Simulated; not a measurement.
# P2Ir (P2_1/c): converging the G0W0 gap, part 2 of 2

Wanted: a G0W0 gap for P2Ir (P2_1/c) that is converged in bands and cutoff, or an estimate of the limit.

G0W0 on LDA, plane waves, PAW. Known limits of the many-body steps: not at the basis limit; no spin polarisation; d states lean on the start; no spin-orbit coupling; coarse k mesh.

So far. Step 4 (843 empty bands, screening to 160 eV): Against the run with 4×2×4 mesh, 391 empty bands, screening to 96 eV, the gap moves by +0.013 eV. Step 5 (Changing the k mesh: 2×2×2 mesh, 391 empty bands …): Against the run with 4×2×4 mesh, 391 empty bands, screening to 96 eV, the gap moves by −0.009 eV.

**6. Changing the frequency model: 4×2×4 mesh, 391 empty bands, screening to 96 eV, plasmon pole**

A plasmon pole stands in for the full frequency dependence of the screening; this run shows what that costs in accuracy.

File input.yaml:

```yaml
crystal:
  lattice:
    - [5.7723350975, 0.0, 0.0]
    - [0.0, 5.80673151, 0.0]
    - [-2.1284997265, 0.0, 5.4731408836]
  atoms:
    - { symbol: P, position: [0.1580067, 0.88188186, 0.87028772] }
    - { symbol: P, position: [0.8419933, 0.38188186, 0.62971228] }
    - { symbol: P, position: [0.8419933, 0.11811814, 0.12971228] }
    - { symbol: P, position: [0.1580067, 0.61811814, 0.37028772] }
    - { symbol: P, position: [0.33432299, 0.37720527, 0.18854639] }
    - { symbol: P, position: [0.66567701, 0.87720527, 0.31145361] }
    - { symbol: P, position: [0.66567701, 0.62279473, 0.81145361] }
    - { symbol: P, position: [0.33432299, 0.12279473, 0.68854639] }
    - { symbol: Ir, position: [0.27186641, 0.49883041, 0.79157869] }
    - { symbol: Ir, position: [0.72813359, 0.99883041, 0.70842131] }
    - { symbol: Ir, position: [0.72813359, 0.50116959, 0.20842131] }
    - { symbol: Ir, position: [0.27186641, 0.00116959, 0.29157869] }
kpoints:
  mp_grid: { grid: [4, 2, 4] }
hamiltonian:
  xc: lda
scf:
  occupations: { method: fixed }
gw:
  n_empty_bands: 391
  ecut_chi: 96
  qp_bands: [v4, c4]
  qp_kpoints: band_edges
  screening: { model: godby_needs }
```

On the command line:

```console
$ dft run input.yaml --threads 24 --pin off --max-ram 82944MiB --backend cuda --events-out ev --progress --plain --runs-dir out --devices 1 --max-vram 78GiB
```

Numbers of over 12 decimals in the logs are rounded to 6 here.

Log:

```text
GPUs: using 1 of 1 available (devices: 1).
[...]
Crystal: 12 atoms, lattice volume = 183.451 Å³
Basis set: ecut = 420 eV, 3599 PW (Γ)
Bands: 66, of which v1, the nominal top of the filled ones, is band 54 counted from 1 (53 counted from 0)
Symmetry: 4 space group operations
[...]
k-points: 20 of 32
[...]
12    57     15.6483   -17.3103    -3.4941   -21.5378  0.7961    16.3837    16.3817  root
[...]
19    55     15.3787   -18.4357    -3.3134   -22.5189  0.7968    16.1505    16.1485  root
    19    56     15.3787   -18.4357    -3.3134   -22.5189  0.7968    16.1505    16.1485  root
    19    57     16.1470   -14.1272    -3.7660   -18.4672  0.7920    16.7221    16.7210  root
    19    58     16.1470   -14.1272    -3.7660   -18.4672  0.7920    16.7221    16.7210  root
[key lines of the parts left out:]
SCF converged after 7 iterations
Free energy (F): -52470.924009 eV
Fermi energy:    13.767467 eV
```

Run time: 14 s. Hardware: 1 × NVIDIA GB200 (shared by 2 runs) with 24 threads of Arm Neoverse V2, shared host; peak memory 2.7 GiB; 2.1 min of CPU time.

This step gave:

```yaml
bands_summed: 445
plasmon_pole_fit_frequency: 28.49 eV
rpa_eps_infinity_on_this_mesh_eigenvalues: 15.87, 17.57, 18.90
plane_waves_in_the_screening_matrix: 399
g0w0_gap_on_the_mesh: 1.191 eV
k_of_the_valence_top: -0.5, 0, 0
k_of_the_conduction_bottom: 0, 0, 0
starting_gap_on_the_mesh: 0.6132 eV
least_direct_g0w0_gap_on_the_computed_points: 2.068 eV
```

Against the run with 4×2×4 mesh, 391 empty bands, screening to 96 eV, the gap moves by +0.05 eV.

**7. Changing the files: 4×2×4 mesh, 391 empty bands, screening to 96 eV, hard PAW files**

Other atomic data (hard PAW) test the pseudisation: the cutoff goes from 420 to 620 eV and the valence electrons from 108 to 164, which opens shells that were frozen.

input.yaml: that of step 6 with these lines changed.

```diff
@@ -22,2 +22,3 @@
   xc: lda
+  pseudopotentials: { kind: paw, source: dft }
 scf:
@@ -29,2 +30,2 @@
   qp_kpoints: band_edges
-  screening: { model: godby_needs }
+  screening: { model: contour_deformation }
```

Log:

```text
GPUs: using 1 of 1 available (devices: 1).
[...]
Crystal: 12 atoms, lattice volume = 183.451 Å³
Basis set: ecut = 620 eV, 6449 PW (Γ)
Bands: 99, of which v1, the nominal top of the filled ones, is band 82 counted from 1 (81 counted from 0)
Symmetry: 4 space group operations
[...]
k-points: 20 of 32
[...]
12    84     16.7163   -15.9471    -3.2459   -19.7509  0.7701    17.2786    17.2742  root
    12    85     17.0942   -17.3045    -3.5365   -21.5172  0.7694    17.7764    17.7704  root
[...]
19    83     16.8249   -18.4341    -3.3452   -22.4991  0.7739    17.5512    17.5447  root
    19    84     16.8249   -18.4341    -3.3452   -22.4991  0.7739    17.5512    17.5447  root
    19    85     17.5924   -14.1171    -3.8226   -18.4521  0.7580    18.1099    18.1047  root
    19    86     17.5924   -14.1171    -3.8226   -18.4521  0.7580    18.1099    18.1047  root
[key lines of the parts left out:]
SCF converged after 9 iterations
Free energy (F): -90823.295563 eV
```

Wall time 18 s (1 × NVIDIA GB200 (shared by 2 runs) with 24 threads); peak memory 3.2 GiB.

This step gave:

* bands summed: 473
* RPA ε∞ on this mesh (eigenvalues): 15.88, 17.57, 18.90
* plane waves in the screening matrix: 399
* G0W0 gap on the mesh: 1.141 eV
* k of the valence top: -0.5, -0.5, -0.5
* k of the conduction bottom: 0, 0, 0
* starting gap on the mesh: 0.6129 eV
* least direct G0W0 gap on the computed points: 2.014 eV

Against the run with 4×2×4 mesh, 391 empty bands, screening to 96 eV, the gap moves by +0.002 eV.

**8. Convergence and cost**

Times are wall times on 1 × NVIDIA GB200 (shared by 2 runs) with 24 threads of Arm Neoverse V2, shared host, good to a factor of about two.

```
 mesh        files            frequency  bands summed  cutoff (eV)  start (eV)  G0W0 (eV)   time  host memory (GiB)
4×2×4  default PAW  contour deformation           192           48       0.613      1.100  5.6 s                1.6
4×2×4  default PAW  contour deformation           445           96       0.613      1.139   11 s                2.4
4×2×4  default PAW  contour deformation           897          160       0.613      1.152   42 s                4.7
2×2×2  default PAW  contour deformation           445           96       0.604      1.130  2.8 s                1.7
4×2×4  default PAW         plasmon pole           445           96       0.613      1.191   14 s                2.7
4×2×4     hard PAW  contour deformation           473           96       0.613      1.141   18 s                3.2
```

How the two edges are built up, in eV (the quasiparticle level is the starting level plus Σx plus Σc less Vxc):

```
      run               edge  start      Σx     Σc     Vxc     Z     QP
192 bands        valence top  13.77  -17.09   1.48  -16.15  0.79  14.31
192 bands  conduction bottom  14.38  -17.67  -2.24  -20.94  0.78  15.41
445 bands        valence top  13.77  -17.09   0.98  -16.15  0.78  13.82
445 bands  conduction bottom  14.38  -17.67  -2.70  -20.94  0.77  14.96
897 bands        valence top  13.77  -17.09   0.74  -16.15  0.78  13.58
897 bands  conduction bottom  14.38  -17.67  -2.92  -20.94  0.77  14.73
```

**9. Outcome**

```
192 bands, 48 eV                    : 1.100 eV
445 bands, 96 eV                    : 1.139 eV
897 bands, 160 eV                   : 1.152 eV
estimated limit in bands and cutoff : 1.17 eV
mesh and start                      : 4×2×4, LDA
```

A line in one over the bands through the two highest rungs gives 1.17 eV, +0.01 eV from the top rung; the pair below gives 1.17 eV, in fair agreement. The rungs stand 0.07 eV (192 bands), 0.03 eV (445 bands) and 0.01 eV (897 bands) from it. From 192 to 897 bands the gap moves by +0.05 eV while the time grows 7.6-fold. Σc changes by −0.73 eV at the valence top and −0.68 eV at the conduction bottom, so the levels themselves move more than the gap between them. On the 2×2×2 mesh in place of 4×2×4 the gap differs by −0.01 eV, of which −0.01 eV is already in the start. The plasmon-pole model gives +0.05 eV against contour deformation, 10 % of the correction, and saved no time in this program. Hard PAW files move the gap by +0.002 eV at equal bands and cutoff, −0.0002 eV of it in the start. The cheapest rung within 0.1 eV of this estimate is that with 192 bands (5.6 s). The 4×2×4 mesh is coarse for this cell (its supercell is 12 Å along the shortest edge). The RPA ε∞ on it, from the LDA start, is 15.78, 17.46 and 18.80; such meshes misread the long-range screening, most where the gap is narrow. The runs have no spin polarisation. For a closed low-spin shell that is the natural state; where a d or f shell is open it is a constraint, and the gap is then not the crystal's own. With d states at the gap, one-shot GW leans hard on its start. The many-body steps are scalar-relativistic: spin-orbit coupling is not in them.

[Paths, hosts, dates, memory and timing lines, banners, echoed tables and standing remarks are left out of the program output.]

[Logs are printed without paths, hosts, clocks, repeated set-up lines and the standing remarks that a program may print on its own settings, such as how far it seeks lower states.]

[Runs of the session that timed out or met a known fault of the program may be left out.]

[Cells called generated may have been cut or substituted from an entry of the Crystallography Open Database or the Materials Project.]

[Hosts, paths, dates, database ids (printed as entryN), source tags and the programs' standing remarks are cut or masked in the printed files.]
